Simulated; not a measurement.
# H_i (bond centre, by F) in MgF2 (P4_2/mnm), charge 0, part 2 of 2

How does the lattice of MgF2 (P4_2/mnm) respond to H_i (bond centre, by F) at charge 0, and which states lie at the filling edge? The model is a cell of 72 host atoms with 1 H put in.

Plane-wave PAW DFT, PBEsol; relaxation and single points of a defect supercell.

So far: The structure; Relaxation, PBEsol.

## (3) Levels and charges at this geometry

Level of this step: plane-wave PAW DFT, PBEsol; single point of a neutral defect supercell on the structure relaxed with PBEsol; PAW set soft_1.

Defect states can disperse in a cell of this size, so the energy is taken again at a 2×2×2 shifted mesh, on the relaxed structure. This run also reports how far each state near the gap is spread, and the spin density at the nuclei.

The sampling is now a 2×2×2 shifted mesh.

File q0_M1.point/input.yaml:

```yaml
crystal:
  checkpoint: "../q0_M1.relax.run"
  host: checkpoint
basis:
  ecutwfc: 420
  xc_grid: 2
hamiltonian:
  xc: pbesol
  pseudopotentials: { kind: paw, paw: { folder: soft_1 }, xc_functional: pbe }
kpoints:
  mp_grid: { grid: [2, 2, 2], shift: [0.5, 0.5, 0.5] }
magnetization:
  spin_polarized: true
  initial_magnetization: 1
  spin_locking: { lock_magnetization: hard }
scf:
  occupations: { method: fermi_dirac, width: 0.01 }
  max_iter: 80
output:
  forces: true
  eigenvalues: true
  charged_corrections:
    epsilon: [2.03, 2.03, 2.06]
    static_epsilon: [5.73, 5.73, 4.84]
    defect_position: [0.32573, 0.67427, 0.5]
  eigenstates: { localisation: true }
  populations: true
  efg: {}
checkpoint:
  read: "../q0_M1.relax.run"
  write: "../q0_M1.point.run"
  compress: false
  write_wavefunctions: false
  write_every: 100000
```

On the command line:

```sh
> dft run input.yaml --threads 4 --pin off --max-ram 7536MiB --backend cpu --events-out ev --progress --plain --runs-dir out
```

Numbers of over 12 decimals in the logs are rounded to 6 here.

The log of the run:

```text
[...]
crystal.checkpoint: the structure is that of <dir>, a `relax` run, at its step 15: its result, under pbesol at a charge of 0 e; 73 atoms read, 0 with a starting moment; crystal.structure_sha256 for this input is
[...]
Crystal: 73 atoms, lattice volume = 791.292 Å³
Basis set: ecut = 420 eV, 15483 PW (Γ), exchange–correlation on 128×128×128 points (8 copies of the dense FFT grid, shifted against one another)
Bands: 362, of which v1, the nominal top of the filled ones, is band 289 counted from 1 (288 counted from 0)
Symmetry: 1 space group operations
[...]
k-points: 4 of 8 (time reversal used)
[...]
Stability of the state it starts from, as read at its close in the collinear treatment: not read negative (Ritz values of 1 − χ₀K, real part plus size of imaginary part, from 0.99 to 1.1, by its mixing steps under no symmetry); [...]
Starting moments: Σ|m| = 1 μB on 73 of 73 sites; this step starts from the density that it was given
[...]
iter 1 solved again at ethr=2.88e-8 eV; its pass at ethr=3.10e-3 eV (dr2=1.66e-4 eV) is discarded
[...]
SCF iter   4: F=-84443.392681 eV  HF=-84443.392681 eV  |F-HF|=5.82e-11  |Δ(HF+E_count)|=   7.17e-9  Δρ=3.24e-7 (↑3.24e-7 ↓2.85e-7)  dr2=7.23e-10  dr2_m=2.65e-10  M=1.000 μB ∫|m|=1.037 μB  ethr=2.85e-12  ⟨swp⟩=3.0  Hψ=5502  notcnv=0
SCF 1 converged in 4 iterations: F = -84443.392681 eV  dr2 = 7.23e-10
[...]
SCF converged after 4 iterations
Magnetization: 1.0000 μB (289.0000 up, 288.0000 down)
Absolute magnetization: 1.0368 μB (∫|ρ↑−ρ↓|, with the PAW one-centre terms)
[...]
Per-site moments (μB) at R_I (Å): [(1.5382726319096795e-5, 0.819916), (1.2910662979785815e-5, 0.820023), (3.6112638637800333e-5, 0.821407), [... 70 left out ...]
Free energy (F): -84443.392681 eV
[...]
Internal energy: -84443.392681 eV  (E = F + TS)
E sigma→0 (E₀):  -84443.392681 eV
Fermi energy:    6.794722 (↑ 7.664207, ↓ 5.115536) eV
[...]
--- Forces (eV/Å), atoms counted from 1 ---
  atom   1  Mg     0.00391356    -0.00088332    -0.00076157
  atom   2  Mg     0.00242360    -0.00133068    -0.00087815
  [... 22 atoms left out ...]
  atom  25  Mg    -0.00396078     0.00428490     0.00077335
  [... 1 atom left out ...]
  atom  27  F     -0.00417057     0.00020814    -0.00396067
  atom  28  F     -0.00637886    -0.01173490     0.00027571
  atom  29  F     -0.00033955    -0.00162566     0.00307467
  atom  30  F      0.00042792     0.00126410    -0.00065110
  [... 2 atoms left out ...]
  atom  33  F     -0.00440709     0.00142255     0.00427701
  [... 1 atom left out ...]
  atom  35  F      0.00003884    -0.00247454    -0.00292093
  [... 26 atoms left out ...]
  atom  62  Mg     0.00357741     0.00020361     0.00274753
  [... 5 atoms left out ...]
  atom  68  Mg     0.00261935     0.00144155    -0.00195340
  [... 4 atoms left out ...]
  atom  73  H      0.00819328     0.00688807     0.00157915
  max |Σ_I F_I| component: 4.86e-6 eV/Å
--- PAW observables at the nuclei: V_zz in 10²¹ V/m², potentials from the cell's mean, atoms counted from 1 ---
  [... 48 lines on atoms farther from the defect left out ...]
  atom  25  Mg V_zz =    +0.615122   η = 0.5176   by run symmetry: allowed
            electrostatic potential = -1100.031622 V   contact ρ = 7790.537481 e/Å³   contact ρ_s (e/Å³): all electrons +0.024370, valence +0.023673
  [... 2 lines on atoms farther from the defect left out ...]
  atom  27  F  V_zz =    -4.945146   η = 0.3804   by run symmetry: allowed
[...]
atom  28  F  V_zz =    -3.872081   η = 0.4533   by run symmetry: allowed
[...]
atom  29  F  V_zz =    -5.133899   η = 0.3458   by run symmetry: allowed
[...]
atom  30  F  V_zz =    -5.028118   η = 0.3404   by run symmetry: allowed
[...]
atom  33  F  V_zz =    -4.955622   η = 0.3788   by run symmetry: allowed
[...]
atom  35  F  V_zz =    -5.135519   η = 0.3462   by run symmetry: allowed
[...]
atom  62  Mg V_zz =    +0.725766   η = 0.5699   by run symmetry: allowed
[...]
atom  68  Mg V_zz =    +0.722396   η = 0.5745   by run symmetry: allowed
[...]
atom  73  H  V_zz =    +0.216316   η = 0.0452   by run symmetry: allowed
[...]
--- Band table (eV; the first three rows and the last of 8) ---
[...]
[... further k-points left out ...]
--- Löwdin populations: 73 sites ---
  site symbol       q [e]    m [muB]
     0     Mg      8.3442     0.0000
     1     Mg      8.3442     0.0000
  [... 22 atoms left out ...]
    24     Mg      8.3530     0.0076
  [... 1 atom left out ...]
    26      F      7.7660     0.0178
    27      F      7.7383     0.0526
    28      F      7.7757     0.0004
    29      F      7.7755     0.0003
  [... 2 atoms left out ...]
    32      F      7.7666     0.0169
  [... 1 atom left out ...]
    34      F      7.7757     0.0004
  [... 26 atoms left out ...]
    61     Mg      8.3479     0.0029
  [... 5 atoms left out ...]
    67     Mg      8.3478     0.0028
  [... 4 atoms left out ...]
    72      H      1.0781     0.7828
  spilling = 0.004306 (of n_electrons = 577.000000)
```

Run time: 2.9 min. Hardware: 4 threads of Arm Neoverse V1, shared host; peak memory 5.3 GiB; 11 min of CPU time.

In the SCF lines HF is the Harris–Foulkes energy and dr2 the Hartree energy of the density residual, in eV; the loop may stop once dr2 is under the threshold and the program's other checks hold. Hψ counts applications of the Hamiltonian.

Under PBEsol at a 2×2×2 shifted mesh the largest force component on this structure is 0.01 eV/Å.

From eigenstates.tsv, first k-point; energies on the run's zero. The participation number counts the atoms that a state is spread over, of 73; bands count from 0.

```tsv
spin	band	energy (eV)	occupation	participation	largest share on	share
down	282	1.856	1.00	35.4	F53	0.05
down	283	1.866	1.00	34.4	F63	0.05
down	284	1.909	1.00	38.2	F6	0.04
down	285	1.927	1.00	32.7	F24	0.05
down	286	1.932	1.00	32.8	F17	0.05
down	287	2.132	1.00	47.8	F52	0.02
down	288	8.099	0.00	3.1	H73	0.55
down	289	9.933	0.00	64.9	H73	0.04
down	290	10.954	0.00	61.1	F30	0.03
down	291	10.992	0.00	56.4	F34	0.04
down	292	11.315	0.00	51.8	F6	0.04
up	283	1.861	1.00	33.0	F59	0.05
up	284	1.901	1.00	32.2	F52	0.06
up	285	1.922	1.00	31.3	F24	0.06
up	286	1.929	1.00	31.9	F17	0.05
up	287	2.125	1.00	46.6	F52	0.03
up	288	5.491	1.00	2.7	H73	0.59
up	289	9.838	0.00	70.0	F6	0.02
up	290	10.940	0.00	61.3	F30	0.03
up	291	10.979	0.00	56.1	F34	0.04
up	292	11.219	0.00	55.2	F6	0.04
up	293	11.967	0.00	60.5	F34	0.03
```

Under PBEsol at the first k-point of a 2×2×2 shifted mesh, the highest filled state is spin up, spread over 3 of 73 atoms, and the lowest empty one, 2.61 eV above it, is spin down, spread over 3 of 73 atoms.

Valence electrons by atom (Löwdin), nearest atoms first, with the excess over far atoms of the same element, which can also hold differences between inequivalent host sites (the log counts sites from 0):

```tsv
atom	distance from the centre (Å)	electrons	excess
Mg25	1.01	8.353	0.009
F28	1.04	7.738	-0.038
H73	1.74	1.078	-
F27	2.24	7.766	-0.010
F33	2.24	7.767	-0.010
F29	2.27	7.776	-0.001
F35	2.28	7.776	-0.001
Mg62	2.76	8.348	0.004
```

The largest moments in the atoms' spheres: H73 0.57, F28 0.06, F66 0.06, F27 0.02, F65 0.02, F33 0.02 μB.

Contact couplings A = (2/3) μ0 ge μB gN μN ρs / (2S h), for each element's most abundant magnetic isotope:

```tsv
atom	isotope	distance from the centre (Å)	contact spin density (e/Å³)	A (MHz)
H73	1H	1.74	1.99	1321.0
F28	19F	1.04	0.802	500.3
F66	19F	3.53	0.790	492.6
F27	19F	2.24	0.315	196.4
F65	19F	3.39	0.314	195.7
F33	19F	2.24	0.299	186.2
F71	19F	3.39	0.298	185.7
F15	19F	3.46	0.0122	7.6
F53	19F	5.59	0.0121	7.6
F9	19F	3.46	0.0120	7.5
```

From the caveats of place-levels on the PBEsol run of this state at a 2×2×2 shifted mesh, each cut to its opening words:

- charge 0 (1 μB): its displacements don't fall off away from the defect: farther atoms stand 0.017 Å off the host's places
- charge 0 (1 μB): flagged: stability check not made

## (4) Outcome

```
charge                                                                 : 0
total moment                                                           : 1.00 μB, locked in the input
energy gained in the first finished relaxation of this state as set up : 10.87 eV, from the start as set up
largest displacement from the places given at the start                : 1.74 Å
neighbours of H73                                                      : F 1.93, F 1.94, F 2.28, F 2.28, F 2.30, F 2.30, Mg 2.34, Mg 2.35 Å
highest filled state at the first k-point                              : spin up, spread over 3 of 73 atoms
lowest empty state at the first k-point                                : 2.61 eV above it, spin down, spread over 3 of 73 atoms
largest moment in an atom's sphere                                     : 0.57 μB on H73
largest contact hyperfine coupling                                     : 1321 MHz (1H, H73)
```

**Reading.** At charge 0 the cell relaxes by 10.87 eV from its start (a figure that depends in part on that start) in its first finished relaxation; after the last one (PBEsol) atoms stand up to 1.74 Å from the places given at the start; at the first k-point the highest filled state is spread over 3 of 73 atoms and the lowest empty one lies 2.61 eV above it. place-levels (PBEsol) holds charge 0 at 1 μB, and puts (+1/0) at 5.45 eV (no change of the lowest state) and (0/−1) at 4.82 eV (no change of the lowest state) above the valence top, with a gap of 6.89 eV. The energy fell by 10.873 eV from the randomly displaced start; against the sites as typed, H73 ends farthest off, by 1.74 Å, once the mean shift is taken out. H73 ends 1.74 Å from where it was put, so the defect's name tells the start alone. What this leaves open: PBEsol makes the gap too small and tends to spread out bound carriers.

[Logs are printed without paths, hosts, clocks, repeated set-up lines and the standing remarks that a program may print on its own settings, such as how far it seeks lower states.]

[Hosts, paths, dates, database ids (printed as entryN), source tags and the programs' standing remarks are cut or masked in the printed files.]

[A defect's name tells the site on which it was built; relaxed atoms can leave that site.]

[For some hosts the program warned that the k-mesh of the response run may be too coarse for force constants and the static dielectric constant; such warnings are not shown here.]
